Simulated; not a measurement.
# TePb (Fm-3m) under biaxial strain in the (001) plane, part 3 of 3

Wanted: the shifts of the zone-centre modes of TePb (Fm-3m) with strain.

DFT PBE, scalar-relativistic, plane waves, PAW; PAW set soft_1.

So far, highest optical mode at the zone centre (no LO-TO term) (cm⁻¹): step 4 (zone-centre response at rest) 25.4; step 6 (strain 4 %) 25.6.

In doubt: the program warns that the response may not be converged on this k-mesh (step 8), which bears on the force constants and all frequencies.

## (8) Zone-centre modes of the member: biaxial strain of -4 % in the (001) plane

The zone-centre modes follow for biaxial strain of -4 % in the (001) plane, with the response to a field.

The input, input.yaml:

```yaml
crystal:
  lattice:
    - [0.0, 3.1533215425, 3.2986553786]
    - [3.1533215425, 0.0, 3.2986553786]
    - [3.1533215425, 3.1533215425, 0.0]
  atoms:
    - { symbol: Te, position: [0.5, 0.5, 0.5] }
    - { symbol: Pb, position: [0.0, 0.0, 0.0] }
kpoints:
  mp_grid: { grid: [16, 16, 16] }
hamiltonian:
  xc: pbe
  pseudopotentials: { kind: paw, paw: { folder: soft_1 } }
scf:
  occupations: { method: fixed }
output:
  eigenvalues: true
phonons:
  method: dfpt
  dielectric: true
  rigid_motions: translations
```

Command:

```bash
dft run input.yaml --threads 4 --pin off --max-ram 10240MiB --backend cpu --events-out ev --progress --plain --runs-dir out
```

Numbers of over 12 decimals in the logs are rounded to 6 here.

Log:

```text
[...]
Crystal: 2 atoms, lattice volume = 65.600 Å³
Basis set: ecut = 420 eV, 1283 PW (Γ), exchange–correlation on 64×64×64 points (8 copies of the dense FFT grid, shifted against one another)
Bands: 19, of which v1, the nominal top of the filled ones, is band 15 counted from 1 (14 counted from 0)
Symmetry: 16 space group operations
k-points: 1098 of 4096 (irreducible under 2 space group operations, time reversal used)
[...]
optical modes at Γ + LO–TO along q̂ = [1.0000, 0.0000, 0.0000]:
      ω (cm⁻¹)  modes    IR ((D/Å)²/amu)
[...]
optical modes at Γ + LO–TO along q̂ = [0.0000, 1.0000, 0.0000]:
      ω (cm⁻¹)  modes    IR ((D/Å)²/amu)
[...]
73.24      1            11.4507
        130.93      1            11.4507
  optical modes at Γ + LO–TO along q̂ = [0.0000, 0.0000, 1.0000]:
      ω (cm⁻¹)  modes    IR ((D/Å)²/amu)
         73.24      2            22.9013
         95.75      1             7.8203
[key lines of the parts left out:]
SCF converged after 8 iterations
Free energy (F): -18889.609467 eV
Fermi energy:    9.300723 eV
```

Run time: 7.1 min. Hardware: 4 threads of Arm Neoverse V2, shared host; peak memory 6.2 GiB; 28 min of CPU time.

This step gave:

| Item | Value |
| --- | --- |
| gap on the k-mesh | 0.5677 eV |
| sum-rule residual before enforcement | 4.07e-4 eV/Å² |
| miss of the charge sum rule | 0.01703 e |
| estimated error of the dielectric tensor | 0.1236 |
| estimated error of the Born charges | 0.04215 e |
| highest optical mode at the zone centre (no LO-TO term) | 73.24 cm⁻¹ |
| lowest optical zone-centre mode | -9.9 cm⁻¹ |
| mean high-frequency dielectric constant | 30.22 |
| largest Born charge (third of the trace) | -5.898 e |
| top of the zone-centre spectrum with the field | 130.9 cm⁻¹ |

Without the LO-TO term. Patterns of degenerate modes are one choice out of their space. The modes at Γ (shares of kinetic energy by element, %) (negative means imaginary):

| mode | frequency (cm⁻¹) | symmetry | Te % | Pb % |
| --- | --- | --- | --- | --- |
| 1 | -9.9 | A2u | 62 | 38 |
| 2 | 0.0 | acoustic | 38 | 62 |
| 3 | 0.0 | acoustic | 38 | 62 |
| 4 | 0.0 | acoustic | 38 | 62 |
| 5 | 73.2 | Eu | 62 | 38 |
| 6 | 73.2 | Eu | 62 | 38 |

Transverse modes; imaginary modes are left out. Infrared lines, with heights relative to the strongest:

| position (cm⁻¹) | label | relative intensity |
| --- | --- | --- |
| 73 | Eu | 100 |

Without the LO-TO term the lowest optical mode is slightly imaginary, 9.9i cm⁻¹, too near zero to call, and the highest lies at 73.2 cm⁻¹.

The log warns of the k mesh: “the force constants stand on the 16×16×16 k-mesh, whose period is 11.26 times the interband length at k = (0.0000, 0.0000, -0.5000), direct gap 0.568 eV, under 14: take them and everything formed from them as unconverged”. So the frequencies of this run count as unconverged too.

## (9) The series together

The members are set side by side, also those not shown above.

Stress is positive in compression; energies are extrapolated to zero smearing, and E0 is that at rest; the axis is the normal of the plane; imaginary frequencies occur in the series; the edges not held and the atoms are relaxed in each cell. State of the crystal along the series:

| strain (%) | in-plane stress (GPa) | free strain along [001] (%) | E - E0 (meV/atom) | gap on mesh (eV) | ε∞ along the axis | ε∞ across the axis, mean | ε0 along the axis | ε0 across the axis, mean | largest Born charge in size, a third of the trace (e) | top mode with the field, highest of q along x, y and z (cm⁻¹) |
| --- | --- | --- | --- | --- | --- | --- | --- | --- | --- | --- |
| -4 | 5.783 | 0.4246 | 45.61 | 0.5677 | 27.44 | 31.61 | - | - | 5.898 | 130.9 |
| -3 | 4.044 | 0.3244 | 24.64 | 0.6614 | 26.98 | 29.98 | 1518 | 116.5 | 5.847 | 124.9 |
| -2 | 2.516 | 0.2223 | 10.52 | 0.7361 | 26.66 | 28.58 | 737.3 | 145.6 | 5.803 | 119.1 |
| -1 | 1.175 | 0.1186 | 2.535 | 0.7932 | 26.44 | 27.37 | 553.7 | 212.1 | 5.768 | 113.5 |
| 0 | 0.004472 | 0 | 0 | 0.8344 | 26.31 | 26.31 | 476.1 | 476.1 | 5.737 | 107.9 |
| 1 | -1.015 | -0.1109 | 2.301 | 0.8616 | 26.22 | 25.37 | - | - | 5.713 | 109.8 |
| 2 | -1.899 | -0.2243 | 8.885 | 0.8764 | 26.18 | 24.54 | - | - | 5.696 | 111.4 |
| 3 | -2.662 | -0.3418 | 19.24 | 0.8799 | 26.18 | 23.8 | - | - | 5.683 | 112.7 |
| 4 | -3.315 | -0.4634 | 32.91 | 0.8736 | 26.22 | 23.13 | - | - | 5.676 | 113.9 |

Without the LO-TO term; optical modes are counted from below at rest and tracked from member to member by their patterns, and modes that stay within 0.3 cm⁻¹ of each other stand once; labels, where given, are those at rest; imaginary frequencies occur in the series; the edges not held and the atoms are relaxed in each cell. Optical modes along the series:

| strain (%) | optical mode 1 T1u, doublet (cm⁻¹) | optical mode 2 T1u, singlet (cm⁻¹) |
| --- | --- | --- |
| -4 | 73.24 | -9.9 |
| -3 | 63.36 | 13.31 |
| -2 | 52.75 | 19.59 |
| -1 | 40.76 | 23.08 |
| 0 | 25.36 | 25.36 |
| 1 | -16.73 | 26.46 |
| 2 | -33.39 | 26.8 |
| 3 | -43.23 | 26.49 |
| 4 | -50.48 | 25.58 |

## (10) Outcome

| Item | Value |
| --- | --- |
| members | 9 |
| highest optical mode at the zone centre (no LO-TO term), at rest | 25.36 cm⁻¹ |
| biaxial modulus in the (001) plane | 109 GPa |

The stress changes by 1.09 GPa for each percent, a biaxial modulus of 109 GPa in the (001) plane. For each percent the free edge responds with -0.12 %. The strain lowers the symmetry: the level at 25.4 cm⁻¹ splits, into 73.2 and -9.9 cm⁻¹ at -4 %. A mode is imaginary at strain (%) 1, 2, 3 and 4, where this structure is not a minimum. With the field response the log warns that the k mesh is coarse for the force constants too, so the frequencies are to be taken as unconverged. These are harmonic frequencies at zero temperature: anharmonic shifts, linewidths and thermal expansion are left out. Spin-orbit coupling is left out, which can matter for the heavy elements here. Only the zone centre was solved, so an instability at another wavevector cannot show here.

[Logs are printed without paths, hosts, clocks, repeated set-up lines and the standing remarks that a program may print on its own settings, such as how far it seeks lower states.]

[Hosts, paths, dates, database ids (printed as entryN), source tags and the programs' standing remarks are cut or masked in the printed files.]
